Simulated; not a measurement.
# Phonons of LiAu (Pm-3m) against volume, part 2 of 2

Wanted: mode Grüneisen parameters of LiAu (Pm-3m).

DFT PBEsol, scalar-relativistic, plane waves, PAW; PAW set soft_1.

So far, highest frequency on the path or at a solved wavevector (cm⁻¹): step 2 (phonons on a q mesh) 430; step 4 (phonons at the other volume, volume ratio 0.97) 448.

## Step 5: Relaxing at another volume, volume ratio 1.03

The volume is scaled by 1.03 and held; symmetry leaves nothing to relax, so this is a single point. The modes can then be followed against volume.

File input.yaml:

```yaml
crystal:
  lattice:
    - [3.0882127037, 0.0, 0.0]
    - [0.0, 3.0882127037, 0.0]
    - [0.0, 0.0, 3.0882127037]
  atoms:
    - { symbol: Li, position: [0.0, 0.0, 0.0] }
    - { symbol: Au, position: [0.5, 0.5, 0.5] }
kpoints:
  mp_grid: { grid: [16, 16, 16] }
hamiltonian:
  xc: pbesol
  pseudopotentials: { kind: paw, paw: { folder: soft_1 }, xc_functional: pbe }
scf:
  occupations: { method: methfessel_paxton, width: 0.2 }
output:
  forces: true
  stress: true
  eigenvalues: true
```

Launch:

```
dft run input.yaml --threads 4 --pin off --max-ram 10240MiB --backend cpu --events-out ev --progress --plain --runs-dir out
```

Numbers of over 12 decimals in the logs are rounded to 6 here.

The log of the run:

```text
[...]
Crystal: 2 atoms, lattice volume = 29.452 Å³
Basis set: ecut = 420 eV, 587 PW (Γ), exchange–correlation on 48×48×48 points (8 copies of the dense FFT grid, shifted against one another)
Bands: 15, of which v1, the nominal top of the filled ones, is band 11 counted from 1 (10 counted from 0)
Symmetry: 48 space group operations
[...]
k-points: 165 of 4096
[...]
--- Band table (eV; the first three rows and the last of 165) ---
  k-point 0: bands = [... 7 lower, 7.3362, 9.6737, 9.6737, 9.6737, 19.7691, 19.7691, 19.7691, 26.2287]
  k-point 1: bands = [... 7 lower, 7.3756, 9.6332, 9.6332, 9.6769, 19.4124, 19.8822, 19.8822, 26.1388]
  k-point 2: bands = [... 7 lower, 7.5011, 9.5208, 9.5208, 9.6863, 18.5295, 20.2123, 20.2123, 25.8885]
  k-point 164: bands = [... 7 lower, 7.3352, 10.5053, 10.5053, 17.1183, 17.1183, 17.1183, 18.0504, 20.7590]
[key lines of the parts left out:]
SCF converged after 7 iterations
Free energy (F): -13212.834439 eV
Fermi energy:    12.706566 eV
P = ⅓ Tr σ = -1.8507 GPa (-18.507 kbar)
```

Run time: 1.5 s. Hardware: 4 threads of Intel Xeon Platinum 8488C (Sapphire Rapids), shared host; peak memory 0.39 GiB.

Numbers from this step:

- pressure: -1.851 GPa
- volume per atom: 14.73 Å³

The run ends at a pressure of -1.85 GPa.

## Step 6: Phonons at the other volume, volume ratio 1.03

The phonons are repeated at this volume on the same k and q meshes.

input.yaml: that of step 5 with these lines changed.

```diff
@@ -16,4 +16,11 @@
 output:
-  forces: true
-  stress: true
   eigenvalues: true
+phonons:
+  method: dfpt
+  qmesh: [4, 4, 4]
+  temperatures: { t_max: 1000, t_step: 50 }
+  qpath:
+    path:
+      - [[0.0, 0.0, 0.0], [0.0, 0.5, 0.0], [0.5, 0.5, 0.0], [0.0, 0.0, 0.0], [0.5, 0.5, 0.5], [0.0, 0.5, 0.0]]
+      - [[0.5, 0.5, 0.5], [0.5, 0.5, 0.0]]
+    npoints: 10
```

The log of the run:

```text
[...]
Crystal: 2 atoms, lattice volume = 29.452 Å³
Basis set: ecut = 420 eV, 587 PW (Γ), exchange–correlation on 48×48×48 points (8 copies of the dense FFT grid, shifted against one another)
Bands: 15, of which v1, the nominal top of the filled ones, is band 11 counted from 1 (10 counted from 0)
Symmetry: 48 space group operations
k-points: 165 of 4096
[...]
k-point 164: bands = [... 7 lower, 7.3352, 10.5052, 10.5052, 17.1183, 17.1183, 17.1183, 18.0504, 20.7590]
[...]
ASR residual: 1.818e-5 → 0.000e0 eV/Å²; symmetrization residual: 1.822e-7 eV/Å²
  ASR residual per site (eV/Å²): 8.92e-7 1.82e-5
  Γ frequencies (cm⁻¹): 0.00 0.00 0.00 339.67 339.67 339.67
--- Phonons (arbitrary-q DFPT): 10 irreducible q on the 4×4×4 mesh ---
[...]
interpolated dispersion: 62 rows × 6 modes
[...]
[key lines of the parts left out:]
SCF converged after 9 iterations
Free energy (F): -13212.834439 eV
Fermi energy:    12.706558 eV
```

Run time: 6.6 min. Hardware: 4 threads; peak memory 2.4 GiB; 24 min of CPU time.

This step gave:

```
sum-rule residual before enforcement                    : 1.82e-5 eV/Å²
lowest frequency on the path                            : -9.356 cm⁻¹
highest frequency on the path or at a solved wavevector : 412.3 cm⁻¹
highest optical mode at the zone centre (no LO-TO term) : 339.7 cm⁻¹
lowest optical zone-centre mode                         : 339.7 cm⁻¹
lowest mode on the q mesh (acoustic modes at Γ apart)   : 19.12 cm⁻¹
```

Frequencies (cm⁻¹) solved at each irreducible wavevector; negative means imaginary. Frequencies by wavevector, by row:

```csv
q in reciprocal lattice units,star,mode 1,mode 2,mode 3,mode 4,mode 5,mode 6
0 0 0,1,0,0,0,339.7,339.7,339.7
0 0 0.25,6,48.7,48.7,54.1,340.2,340.2,370.7
0 0 -0.5,3,71.2,71.2,80.4,342.2,342.2,412.3
0 0.25 0.25,12,19.1,61.8,69.2,335.8,350.9,373.9
0 0.25 -0.5,12,50.5,61.4,75.3,333.6,354.4,382.8
0 -0.5 -0.5,3,40.3,40.3,81.3,315.4,363.6,363.6
0.25 0.25 0.25,8,50.9,50.9,68.9,358.1,359.7,359.7
0.25 0.25 -0.5,12,59.5,62.6,64.3,349.9,369.2,376.8
0.25 -0.5 -0.5,6,63,63,68.9,363.9,381.2,381.2
-0.5 -0.5 -0.5,1,70.4,70.4,70.4,395.8,395.8,395.8
```

The highest optical mode at the zone centre (no LO-TO term) is 339.7 cm⁻¹, -18.3 cm⁻¹ against the base run.

## Step 7: Grüneisen parameters

The Grüneisen parameter of a mode is minus the logarithmic change of its frequency with volume, −d ln ω / d ln V; weighted by heat capacity it gives the expansion.

This step gave:

| Item | Value |
| --- | --- |
| bulk modulus | 68.2 GPa |

Phonon branches along the path, in cm⁻¹:

```csv
point,branch 1,branch 2,branch 3,branch 4,branch 5,branch 6
Γ,0,0,0,358,358,358
halfway,51,51,60,358,358,389
X,74,74,88,359,359,430
halfway,55,69,78,351,372,400
M,47,47,84,333,382,382
halfway,25,64,75,353,369,391
Γ,0,0,0,358,358,358
halfway,56,56,74,376,378,378
R,78,78,78,413,413,413
halfway,64,70,71,368,386,395
X,74,74,88,359,359,430
jump to R,78,78,78,413,413,413
halfway,71,71,75,381,399,399
M,47,47,84,333,382,382
```

The same for volume x 0.97:

```csv
point,branch 1,branch 2,branch 3,branch 4,branch 5,branch 6
Γ,0,0,0,377,377,377
X,78,78,97,377,377,448
M,55,55,87,351,401,401
Γ,0,0,0,377,377,377
R,87,87,87,432,432,432
X,78,78,97,377,377,448
R,87,87,87,432,432,432
M,55,55,87,351,401,401
```

The same for volume x 1.03:

```csv
point,branch 1,branch 2,branch 3,branch 4,branch 5,branch 6
Γ,0,0,0,340,340,340
X,71,71,80,342,342,412
M,40,40,81,315,364,364
Γ,0,0,0,340,340,340
R,70,70,70,396,396,396
X,71,71,80,342,342,412
R,70,70,70,396,396,396
M,40,40,81,315,364,364
```

The first set of phonon branches as a text plot (rows in cm⁻¹):

```
    438 |       *                                        *
    419 |     ** **                          ****      ** *
    400 |    *     **      ***             ***   ******    ***
    381 |   *       ********* **     *******       ***       ****
    362 |***********         ***********            ******    *
    343 |           *** *****                                  **
    324 |              *
    305 |
    286 |
    267 |
    248 |
    229 |
    210 |
    191 |
    172 |
    153 |
    134 |
    114 |
     95 |      ***                                      **
     76 |    ******************      ****************************
     57 |   ***   ***** **   ***    *   ***         ***       ***
     38 |  *          *******  **  * ***
     19 |**                  **  *  *
      0 |                      *****
         Γ      X      M          Γ            R        X|R     M
```

## Step 8: Results

| Quantity | Value |
| --- | --- |
| bulk modulus | 68.2 GPa |

In words: No expansion is given, because modes are imaginary at one volume or more. The highest optical mode at Γ goes from 377 to 340 cm⁻¹ as the cell grows, a Grüneisen parameter of 1.74. Branches are matched by rank, so values near crossings are rough. With no gap, or one that is small against the smearing, the frequencies hang on the k mesh and the smearing, most of all near Kohn anomalies. Spin-orbit coupling is left out, which can matter for the heavy elements here. The PAW files were made for PBE and serve the other functionals too. A phonon run warned that its eigensolver left some bands unconverged in a pass.

[Logs are printed without paths, hosts, clocks, repeated set-up lines and the standing remarks that a program may print on its own settings, such as how far it seeks lower states.]

[Hosts, paths, dates, database ids (printed as entryN), source tags and the programs' standing remarks are cut or masked in the printed files.]
